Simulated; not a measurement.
**The substitutional impurity Cr_Si in SiO2 (P3_121) at charge −2**

Aim: the structure, spin and electronic states of Cr_Si in SiO2 (P3_121) with charge −2. The model is a cell of 72 host atoms with 1 Si taken out and 1 Cr put in.

Calculated with an electronic-structure code; plane-wave PAW DFT, r2SCAN; relaxation and single points of a defect supercell at fixed charge in a uniform background.

## (1) Set-up

The cell holds 72 atoms: 23 Si, 48 O and 1 Cr. Its edges and angles: a = 9.842 Å, b = 9.842 Å, c = 10.833 Å, α = 90.0°, β = 90.0°, γ = 120.0°. It derives from SiO2 (space group P3_121). Nearest the centre at fractional (0.266, 0.266, 0.500): Cr10 at 0.00 Å, O9 at 1.61 Å, O14 at 1.61 Å, O16 at 1.62 Å, O4 at 1.62 Å, Si30 at 3.06 Å, Si38 at 3.06 Å, Si12 at 3.06 Å. The cell carries charge −2.

Screening for the image-charge correction: ε∞ = (2.49, 2.49, 2.52), ε0 = (4.64, 4.64, 4.86), computed on the host (DFPT, PBEsol, on the r2SCAN cell), and a cell off the functional's own equilibrium shifts the ionic part.

The cell's shortest repeat is 9.8 Å.

Spin is on, and the cell's moment is fixed at 2 μB.

## (2) Relaxing the atoms, r2SCAN

Random displacements of about 0.05 Å break the site symmetry at the start, so that the relaxation can reach a distorted minimum if there is one. Forces are taken at one point at (¼, ¼, ¼). The cell holds 2 electrons more than the neutral one, with a uniform background that keeps it neutral on the whole. The moment is locked at 2 μB to get this spin state; other moments, where tried, are runs of their own.

qm2_M2.relax/input.yaml reads:

```yaml
crystal:
  lattice:
    - [9.84220413, 0.0, 0.0]
    - [-4.92110207, 8.52359881, 0.0]
    - [0.0, 0.0, 10.83306953]
  atoms:
    - { symbol: Si, position: [0.26551436, 0.26551436, 0.0] }
    - { symbol: Si, position: [0.0, 0.23448564, 0.33333333] }
    - { symbol: Si, position: [0.23448564, 0.0, 0.16666667] }
    - { symbol: O, position: [0.13451903, 0.2066065, 0.39229212] }
    - { symbol: O, position: [0.2933935, 0.42791253, 0.05895878] }
    - { symbol: O, position: [0.07208747, 0.36548097, 0.22562545] }
    - { symbol: O, position: [0.2066065, 0.13451903, 0.10770788] }
    - { symbol: O, position: [0.36548097, 0.07208747, 0.27437455] }
    - { symbol: O, position: [0.42791253, 0.2933935, 0.44104122] }
    - { symbol: Cr, position: [0.26551436, 0.26551436, 0.5], spin: 2.0 }
    - { symbol: Si, position: [0.0, 0.23448564, 0.83333333] }
    - { symbol: Si, position: [0.23448564, 0.0, 0.66666667] }
    - { symbol: O, position: [0.13451903, 0.2066065, 0.89229212] }
    - { symbol: O, position: [0.2933935, 0.42791253, 0.55895878] }
    - { symbol: O, position: [0.07208747, 0.36548097, 0.72562545] }
    - { symbol: O, position: [0.2066065, 0.13451903, 0.60770788] }
    - { symbol: O, position: [0.36548097, 0.07208747, 0.77437455] }
    - { symbol: O, position: [0.42791253, 0.2933935, 0.94104122] }
    - { symbol: Si, position: [0.26551436, 0.76551436, 0.0] }
    - { symbol: Si, position: [0.0, 0.73448564, 0.33333333] }
    - { symbol: Si, position: [0.23448564, 0.5, 0.16666667] }
    - { symbol: O, position: [0.13451903, 0.7066065, 0.39229212] }
    - { symbol: O, position: [0.2933935, 0.92791253, 0.05895878] }
    - { symbol: O, position: [0.07208747, 0.86548097, 0.22562545] }
    - { symbol: O, position: [0.2066065, 0.63451903, 0.10770788] }
    - { symbol: O, position: [0.36548097, 0.57208747, 0.27437455] }
    - { symbol: O, position: [0.42791253, 0.7933935, 0.44104122] }
    - { symbol: Si, position: [0.26551436, 0.76551436, 0.5] }
    - { symbol: Si, position: [0.0, 0.73448564, 0.83333333] }
    - { symbol: Si, position: [0.23448564, 0.5, 0.66666667] }
    - { symbol: O, position: [0.13451903, 0.7066065, 0.89229212] }
    - { symbol: O, position: [0.2933935, 0.92791253, 0.55895878] }
    - { symbol: O, position: [0.07208747, 0.86548097, 0.72562545] }
    - { symbol: O, position: [0.2066065, 0.63451903, 0.60770788] }
    - { symbol: O, position: [0.36548097, 0.57208747, 0.77437455] }
    - { symbol: O, position: [0.42791253, 0.7933935, 0.94104122] }
    - { symbol: Si, position: [0.76551436, 0.26551436, 0.0] }
    - { symbol: Si, position: [0.5, 0.23448564, 0.33333333] }
    - { symbol: Si, position: [0.73448564, 0.0, 0.16666667] }
    - { symbol: O, position: [0.63451903, 0.2066065, 0.39229212] }
    - { symbol: O, position: [0.7933935, 0.42791253, 0.05895878] }
    - { symbol: O, position: [0.57208747, 0.36548097, 0.22562545] }
    - { symbol: O, position: [0.7066065, 0.13451903, 0.10770788] }
    - { symbol: O, position: [0.86548097, 0.07208747, 0.27437455] }
    - { symbol: O, position: [0.92791253, 0.2933935, 0.44104122] }
    - { symbol: Si, position: [0.76551436, 0.26551436, 0.5] }
    - { symbol: Si, position: [0.5, 0.23448564, 0.83333333] }
    - { symbol: Si, position: [0.73448564, 0.0, 0.66666667] }
    - { symbol: O, position: [0.63451903, 0.2066065, 0.89229212] }
    - { symbol: O, position: [0.7933935, 0.42791253, 0.55895878] }
    - { symbol: O, position: [0.57208747, 0.36548097, 0.72562545] }
    - { symbol: O, position: [0.7066065, 0.13451903, 0.60770788] }
    - { symbol: O, position: [0.86548097, 0.07208747, 0.77437455] }
    - { symbol: O, position: [0.92791253, 0.2933935, 0.94104122] }
    - { symbol: Si, position: [0.76551436, 0.76551436, 0.0] }
    - { symbol: Si, position: [0.5, 0.73448564, 0.33333333] }
    - { symbol: Si, position: [0.73448564, 0.5, 0.16666667] }
    - { symbol: O, position: [0.63451903, 0.7066065, 0.39229212] }
    - { symbol: O, position: [0.7933935, 0.92791253, 0.05895878] }
    - { symbol: O, position: [0.57208747, 0.86548097, 0.22562545] }
    - { symbol: O, position: [0.7066065, 0.63451903, 0.10770788] }
    - { symbol: O, position: [0.86548097, 0.57208747, 0.27437455] }
    - { symbol: O, position: [0.92791253, 0.7933935, 0.44104122] }
    - { symbol: Si, position: [0.76551436, 0.76551436, 0.5] }
    - { symbol: Si, position: [0.5, 0.73448564, 0.83333333] }
    - { symbol: Si, position: [0.73448564, 0.5, 0.66666667] }
    - { symbol: O, position: [0.63451903, 0.7066065, 0.89229212] }
    - { symbol: O, position: [0.7933935, 0.92791253, 0.55895878] }
    - { symbol: O, position: [0.57208747, 0.86548097, 0.72562545] }
    - { symbol: O, position: [0.7066065, 0.63451903, 0.60770788] }
    - { symbol: O, position: [0.86548097, 0.57208747, 0.77437455] }
    - { symbol: O, position: [0.92791253, 0.7933935, 0.94104122] }
  host:
    repeats: [2, 2, 2]
    atoms:
      - { symbol: Si, position: [0.53102872, 0.53102872, 0.0] }
      - { symbol: Si, position: [0.0, 0.46897128, 0.66666667] }
      # ... 7 more atoms of the perfect host
total_charge: -2
basis:
  ecutwfc: 500
  xc_grid: 2
hamiltonian:
  xc: r2scan
  pseudopotentials: { kind: paw, paw: { folder: soft_1 } }
kpoints:
  mp_grid: { grid: [1, 1, 1], shift: [0.25, 0.25, 0.25] }
magnetization:
  spin_polarized: true
  initial_magnetization: 2
  spin_locking: { lock_magnetization: hard }
scf:
  occupations: { method: fixed }
  max_iter: 80
output:
  forces: true
  charged_corrections:
    epsilon: [2.49, 2.49, 2.52]
    static_epsilon: [4.64, 4.64, 4.86]
    defect_position: [0.265514, 0.265514, 0.5]
relax:
  f_tol: 0.02
  max_steps: 80
  random_displacement: { amplitude: 0.05, seed: 2075 }
checkpoint:
  write: "../qm2_M2.relax.run"
  compress: false
  write_wavefunctions: true
  write_every: 100000
```

The run is started by

```bash
dft run input.yaml --threads 4 --pin off --max-ram 15073MiB --backend cpu --events-out ev --progress --plain --runs-dir out
```

Numbers of over 12 decimals in the logs are rounded to 6 here.

The program printed:

```text
[... repeated set-up lines and file paths are left out, and long positions are rounded to six places ...]
Warning: This run holds its total moment fixed (magnetization.spin_locking.lock_magnetization: hard) and mixes its density by anderson or broyden (scf.mixing.algorithm, typed or taken by auto). [...]
Engine: dft, aarch64-unknown-linux-gnu
Pseudopotentials: kind: paw
Pseudopotential: Si, paw, valence charge 4, recommended cutoff 500 eV (meta_gga), soft_1/Si.paw
Pseudopotential: O, paw, valence charge 6, recommended cutoff 500 eV (meta_gga), soft_1/O.paw
Pseudopotential: Cr, paw, valence charge 14, recommended cutoff 500 eV (meta_gga), soft_1/Cr.paw
Functional definition: r2SCAN
  parameter k0 = 0.174
  parameter k1 = 0.065
  parameter a1 = 4.9479
  exchange = r2scan_x(k0 = k0, k1 = k1, a1 = a1)
  correlation = r2scan_c
Crystal: 72 atoms, lattice volume = 908.797 Å³
Basis set: ecut = 500 eV, 23025 PW (Γ), exchange–correlation on 144×144×160 points (8 copies of the dense FFT grid, shifted against one another)
Bands: 271, of which v1, the nominal top of the filled ones, is band 198 counted from 1 (197 counted from 0)
Symmetry: 1 space group operations
k-points: 1
Non-local potential: Si, projectors of the file, l = 0: 2, l = 1: 2, l = 2: 1
Non-local potential: O, projectors of the file, l = 0: 2, l = 1: 2, l = 2: 1
Non-local potential: Cr, projectors of the file, l = 0: 3, l = 1: 2, l = 2: 3, l = 3: 1
PAW form: soft (Blöchl's): semilocal exchange-correlation on the pseudo side does not see the compensation charge
PAW frozen core: Si, regenerated for the run's functional (the file was generated under x = pbe(κ = 0.804, μ = 0.219515), c = pbe(β = 0.066725))
PAW frozen core: O, regenerated for the run's functional (the file was generated under x = pbe(κ = 0.804, μ = 0.219515), c = pbe(β = 0.066725))
PAW frozen core: Cr, regenerated for the run's functional (the file was generated under x = pbe(κ = 0.804, μ = 0.219515), c = pbe(β = 0.066725))
PAW one-centre angular grid: Si, 302 points (default); XC on 160 Gauss nodes
PAW one-centre angular grid: O, 302 points (default); XC on 160 Gauss nodes
PAW one-centre angular grid: Cr, 590 points (default); XC on 160 Gauss nodes
Initial density: superposition of atomic densities (chi_scale 0.1, normalization cell, long waves kept (reshape's long-wave potential 0.45 eV rms))
Starting moments: Σ|m| = 2 μB on 1 of 72 sites
Initial wavefunctions: pseudopotential atomic-orbital guess
Functional: x = r2scan, c = r2scan; τ floored in thin density (d = 2e-4 eV/Å³)
SCF iter   1: F=—  HF=-45470.936935 eV  |F-HF|=—  |Δ(HF+E_count)|=         —  Δρ=6.46e-2 (↑6.37e-2 ↓6.46e-2)  dr2=1.65e2  dr2_τ=3.90e0  dr2_m=3.57e-1  M=2.000 μB ∫|m|=2.072 μB  β_m=1.20  ethr=3.10e-3  ⟨swp⟩=4.0  Hψ=1756  notcnv=0  defer=140
preconditioner: auto → Resta (q_TF=auto, 2.376 Å⁻¹)  ε∞=2.7  [insulator: Δε(μ)=0.048 eV  Ē_g=18.697 eV  n_scr=212 (ndim 8)  ℏωp=24.3 eV  f_vac=0.005  ε∞_Penn≈2.7]
spin=Collinear: Resta preconditioning applied to the charge; magnetization (m = ρ↑ − ρ↓) channel mixes plain (no charge-response kernel on spin).
SCF iter   2: F=—  HF=-45440.022450 eV  |F-HF|=—  |Δ(HF+E_count)|=    3.09e1  Δρ=3.20e-2 (↑3.19e-2 ↓3.20e-2)  dr2=4.24e1  dr2_τ=3.75e-1  dr2_m=3.59e-2  M=2.000 μB ∫|m|=2.152 μB  β_m=1.20  ethr=3.10e-3  ⟨swp⟩=4.0  Hψ=986  notcnv=0  defer=138  κ⁻¹=1.0e0(r=1)
SCF iter   3: F=—  HF=-45441.084832 eV  |F-HF|=—  |Δ(HF+E_count)|=    1.06e0  Δρ=3.90e-2 (↑3.90e-2 ↓2.40e-2)  dr2=4.48e1  dr2_τ=2.96e-1  dr2_m=8.61e-1  M=2.000 μB ∫|m|=2.188 μB  β_m=1.20  ethr=3.10e-3  ⟨swp⟩=3.0  Hψ=929  notcnv=0  defer=140  κ⁻¹=1.0e-1(r=2)
SCF iter   4: F=—  HF=-45438.511146 eV  |F-HF|=—  |Δ(HF+E_count)|=    2.57e0  Δρ=2.17e-2 (↑1.80e-2 ↓2.17e-2)  dr2=1.07e1  dr2_τ=1.35e-1  dr2_m=3.97e-1  M=2.000 μB ∫|m|=2.155 μB  β_m=1.20  ethr=3.10e-3  ⟨swp⟩=2.0  Hψ=768  notcnv=0  defer=139  κ⁻¹=1.7e-2(r=3)
SCF iter   5: F=—  HF=-45437.978614 eV  |F-HF|=—  |Δ(HF+E_count)|=   5.33e-1  Δρ=1.58e-2 (↑1.58e-2 ↓1.18e-2)  dr2=3.14e0  dr2_τ=6.24e-2  dr2_m=4.85e-1  M=2.000 μB ∫|m|=3.799 μB  β_m=1.20  ethr=2.69e-3  ⟨swp⟩=4.0  Hψ=1184  notcnv=0  defer=137  κ⁻¹=1.4e-2(r=4)
SCF iter   6: F=—  HF=-45439.105057 eV  |F-HF|=—  |Δ(HF+E_count)|=    1.13e0  Δρ=9.43e-3 (↑9.43e-3 ↓8.29e-3)  dr2=1.90e0  dr2_τ=2.80e-2  dr2_m=3.68e-2  M=2.000 μB ∫|m|=3.859 μB  β_m=1.20  ethr=7.92e-4  ⟨swp⟩=2.0  Hψ=1168  notcnv=0  defer=140  κ⁻¹=2.2e-3(r=5)
SCF iter   7: F=—  HF=-45439.494142 eV  |F-HF|=—  |Δ(HF+E_count)|=   3.89e-1  Δρ=5.98e-3 (↑5.98e-3 ↓3.12e-3)  dr2=6.10e-1  dr2_τ=7.67e-3  dr2_m=6.10e-2  M=2.000 μB ∫|m|=3.844 μB  β_m=1.20  ethr=4.81e-4  ⟨swp⟩=3.0  Hψ=890  notcnv=0  defer=142  κ⁻¹=7.6e-4(r=6)
SCF iter   8: F=—  HF=-45439.513639 eV  |F-HF|=—  |Δ(HF+E_count)|=   1.95e-2  Δρ=3.34e-3 (↑3.34e-3 ↓1.36e-3)  dr2=1.60e-1  dr2_τ=2.40e-3  dr2_m=2.52e-2  M=2.000 μB ∫|m|=3.806 μB  β_m=1.20  ethr=1.54e-4  ⟨swp⟩=3.0  Hψ=815  notcnv=0  defer=142  κ⁻¹=1.4e-4(r=7)
SCF iter   9: F=—  HF=-45439.537761 eV  |F-HF|=—  |Δ(HF+E_count)|=   2.41e-2  Δρ=1.43e-3 (↑1.43e-3 ↓9.14e-4)  dr2=3.25e-2  dr2_τ=4.51e-4  dr2_m=1.45e-3  M=2.000 μB ∫|m|=3.686 μB  β_m=1.20  ethr=4.05e-5  ⟨swp⟩=2.0  Hψ=964  notcnv=0  defer=142  κ⁻¹=1.6e-5(r=8)
[...]
relax step  16: F+E_penalty+E_count = -45447.82875885 eV  Δ(F+E_penalty+E_count) = -1.689e-4 eV  max|allowed force component| = 2.258e-2 eV/Å  Δτ_max = 0.0046 Å  (8 SCF iters, accepted)
[...]
relax step  17: F+E_penalty+E_count = -45447.82885333 eV  Δ(F+E_penalty+E_count) = -9.447e-5 eV  max|allowed force component| = 5.973e-3 eV/Å  Δτ_max = 0.0023 Å  (6 SCF iters, accepted)
NSCF: frozen V_eff on 1 k-points
the band table was solved once a step of the walk had ended and its energy, with any forces and stress, was formed, with the checks that follow a solve (2921 applications of the Hamiltonian). They found nothing against the state; [...]
iter 1 solved again at ethr=2.50e-11 eV; its pass at ethr=3.10e-3 eV (dr2=9.89e-8 eV) is discarded
SCF iter   1: F=—  HF=-45447.828853 eV  |F-HF|=—  |Δ(HF+E_count)|=         —  Δρ=2.24e-6 (↑2.24e-6 ↓2.15e-6)  dr2=9.91e-8  dr2_τ=2.08e-9  dr2_m=1.59e-9  M=2.000 μB ∫|m|=2.678 μB  β_m=1.20  ethr=2.50e-11  ⟨swp⟩=1.0  Hψ=1506  notcnv=0
SCF iter   2: F=-45447.828853 eV  HF=-45447.828853 eV  |F-HF|=4.84e-8  |Δ(HF+E_count)|=   3.04e-8  Δρ=1.56e-6 (↑1.56e-6 ↓1.53e-6)  dr2=5.30e-8  dr2_τ=9.49e-10  dr2_m=3.02e-10  M=2.000 μB ∫|m|=2.678 μB  ethr=2.50e-11  ⟨swp⟩=3.0  Hψ=1246  notcnv=0
SCF 18 converged in 2 iterations: F = -45447.828853 eV  dr2 = 5.30e-8
NSCF: frozen V_eff on 1 k-points
the band table was solved once a step of the walk had ended and its energy, with any forces and stress, was formed, with the checks that follow a solve (1887 applications of the Hamiltonian). They found nothing against the state; [...]
SCF converged after 2 iterations
Stability not checked: this state was not tested for a lower state beside it, because the mixer in use, unlike msr1, does not test its closes by its own steps (another_mixer; see scf.mixing.algorithm and scf.lower_state_search)
Magnetization: 2.0000 μB (199.0000 up, 197.0000 down)
Absolute magnetization: 2.8323 μB (∫|ρ↑−ρ↓|, with the PAW one-centre terms)
Spin contamination: 0.9510 ħ² per cell (⟨S²⟩ above its minimum at these occupations)
Per-site moments (μB) at R_I (Å): [(-2.2714969890899066e-7, 0.663863), (0.00175853, 0.645670), (8.967809668905922e-5, 0.661063), [... 69 left out ...]
Free energy (F): -45447.828853 eV
Harris-Foulkes:  -45447.828853 eV  (|F-HF|=4.84e-8)
Internal energy: -45447.828853 eV  (E = F + TS)
E sigma→0 (E₀):  -45447.828853 eV
Fermi energy:    8.461146 (↑ 7.404755, ↓ 8.461146) eV
--- Per-component energies (eV) ---
  E_band       = -2181.863223
  E_kinetic    = 9679.949297
  E_local      = -25618.041090  (includes V_loc(G=0)·N_el)
  E_nonlocal   = 3029.207727
  E_hartree    = 9621.664622
  E_xc         = -4795.936954
  E_vxc        = -6356.358635  (∫ρ·V_xc dr)
  E_paw        = -21121.129385  (= ΣΔE_a)
  E_vpaw       = -2558.510220  (= ΣTr[D̂ρ^β])
  E_aug_tail   = 0.013802  (compensation charges beyond the density's cutoff)
  E_vtau       = 398.547331  (kinetic-family band-sum trace: ∫τ·v_τ [+ j·A + Jᵃ·Aᵃ] dr)
  E_ewald      = -16239.993410
  E_core_change = -3.563462  (= ΣΔE_core)
  E_smearing   = -0.000000  (= −TS)
  E_closure    = -0.000000  (closes the sum)
  E_deformation_potential = -23.870562  (in the stress; not in F)
  Σ components = -45447.828853   (vs F -45447.828853, Δ=0.00e0)
--- Forces (eV/Å), atoms counted from 1 ---
  atom   1  Si    -0.00260195    -0.00087425     0.00116987
  atom   2  Si     0.00274002     0.00272684    -0.00034125
  [... 1 atom left out ...]
  atom   4  O     -0.00339032    -0.00013805    -0.00498407
  [... 4 atoms left out ...]
  atom   9  O      0.00047616     0.00119018     0.00360861
  atom  10  Cr    -0.00319033     0.00395554     0.00377815
  [... 1 atom left out ...]
  atom  12  Si     0.00288084    -0.00593301     0.00186145
  [... 1 atom left out ...]
  atom  14  O     -0.00147485     0.00008099     0.00099329
  [... 1 atom left out ...]
  atom  16  O     -0.00207290     0.00225734    -0.00053903
  [... 13 atoms left out ...]
  atom  30  Si     0.00171541    -0.00163982    -0.00316062
  [... 1 atom left out ...]
  atom  32  O      0.00162159    -0.00077295    -0.00076078
  [... 5 atoms left out ...]
  atom  38  Si     0.00517018     0.00010934    -0.00366971
  [... 34 atoms left out ...]
  max |Σ_I F_I| component: 3.04e-3 eV/Å
--- Charged-cell corrections in eV (Makov–Payne, q = -2.000 e, ε = [4.640, 4.640, 4.860]) ---
  F (periodic)     = -45447.828853  (uncorrected; the corrections below are reported, never added to it)
  E_corr1          = +1.791898  (monopole, q²α_M/2ε̄L, of the cell on which ε is isotropic)
  F Makov-Payne    = -45446.036955  (F + E_corr1; no measured alignment; for a localised charge, not one spread in a band: unchecked)
  no potential alignment in this run, which stands beside a crystal: run the host's input off dft write-host-input, and read the two finished runs by dft place-levels (neither reads a slab, a wire or a sheet, whose cell leaves a vacuum)
--- Band table (eV) ---
  k-point 0 ↑: bands = ["-66.7905", "-37.6854", "-37.2738", "-36.3505", [... 263 left out ...] "14.8788", "14.9696", "15.0258", "15.0830"]
  k-point 0 ↓: bands = ["-64.3852", "-34.8595", "-34.7053", "-34.4469", [... 263 left out ...] "14.8844", "14.9839", "15.0424", "15.0960"]
--- Relaxed structure (17 steps of the walk, 15 accepted, 0 SCFs on fresh bases) ---
  F+E_penalty+E_count = -45447.82885333 eV   max|allowed force component| = 5.973e-3 eV/Å
  atoms:
    - { symbol: Si, position: [0.270977, 0.271047, 0.000341] }
    - { symbol: Si, position: [0.018739, 0.229245, 0.325917] }
    [... 1 atom left out ...]
    - { symbol: O, position: [0.166803, 0.213754, 0.352182] }
    [... 4 atoms left out ...]
    - { symbol: O, position: [0.468400, 0.253615, 0.465032] }
    - { symbol: Cr, position: [0.305255, 0.304041, 0.494088] }
    [... 1 atom left out ...]
    - { symbol: Si, position: [0.229383, 0.019768, 0.674915] }
    [... 1 atom left out ...]
    - { symbol: O, position: [0.265759, 0.470595, 0.537644] }
    [... 1 atom left out ...]
    - { symbol: O, position: [0.218860, 0.170385, 0.649414] }
    [... 13 atoms left out ...]
    - { symbol: Si, position: [0.222726, 0.517122, 0.662754] }
    [... 1 atom left out ...]
    - { symbol: O, position: [0.270713, 0.943034, 0.556266] }
    [... 5 atoms left out ...]
    - { symbol: Si, position: [0.519247, 0.220524, 0.337721] }
    [... 34 atoms left out ...]
```

Run time: 15 min. Hardware: 4 threads of Arm Neoverse V2, shared host; peak memory 3.7 GiB; 60 min of CPU time.

The steps of the relaxation:

| step | energy less that of the first step (eV) | largest force component (eV/Å) |
| --- | --- | --- |
| 1 | 0.0000 | 8.6501 |
| 2 | -4.4855 | 4.4205 |
| 3 | -6.9298 | 1.0936 |
| 4 | -7.6240 | 0.9457 |
| 5 | -8.0191 | 0.5278 |
| 6 | -8.0950 | 0.2875 |
| 7 | -8.1787 | 0.4375 |
| 8 | -8.2132 | 0.2014 |
| 9 | -8.2064 | 0.7183 |
| 10 | -8.2568 | 0.1623 |
| 11 | -8.2454 | 0.5437 |
| 12 | -8.2684 | 0.0922 |
| 13 | -8.2700 | 0.0759 |
| 14 | -8.2700 | 0.0937 |
| 15 | -8.2714 | 0.0325 |
| 16 | -8.2716 | 0.0226 |
| 17 | -8.2716 | 0.0060 |

Relaxation steps 9, 11 were tried and not accepted.

The atoms that moved most (Å, from the sites as typed, ahead of the random displacement, the mean shift of all atoms taken out):

| atom | dx | dy | dz | length |
| --- | --- | --- | --- | --- |
| O9 | 0.593 | -0.338 | 0.258 | 0.730 |
| O14 | -0.484 | 0.365 | -0.232 | 0.649 |
| O16 | -0.058 | 0.307 | 0.450 | 0.548 |
| O4 | 0.281 | 0.062 | -0.436 | 0.522 |
| O40 | 0.401 | -0.044 | -0.281 | 0.491 |
| O34 | -0.226 | 0.292 | 0.269 | 0.457 |
| Cr10 | 0.200 | 0.329 | -0.066 | 0.391 |
| O32 | -0.299 | 0.130 | -0.031 | 0.328 |

The largest force component ends at 0.0060 eV/Å, within the tolerance of 0.02 eV/Å. The energy fell by 8.27 eV, counted from the randomly displaced start.

Neighbours of Cr10 at the end:

| atom | distance (Å) |
| --- | --- |
| O14 | 1.923 |
| O9 | 1.929 |
| O4 | 1.949 |
| O16 | 2.041 |
| Si38 | 3.116 |
| Si2 | 3.120 |
| Si30 | 3.178 |
| Si12 | 3.183 |

(Continued in part 2 of 2.)

[Logs are printed without paths, hosts, clocks, repeated set-up lines and the standing remarks that a program may print on its own settings, such as how far it seeks lower states.]

[Hosts, paths, dates, database ids (printed as entryN), source tags and the programs' standing remarks are cut or masked in the printed files.]

[A defect's name tells the site on which it was built; relaxed atoms can leave that site.]

[For some hosts the program warned that the k-mesh of the response run may be too coarse for force constants and the static dielectric constant; such warnings are not shown here.]
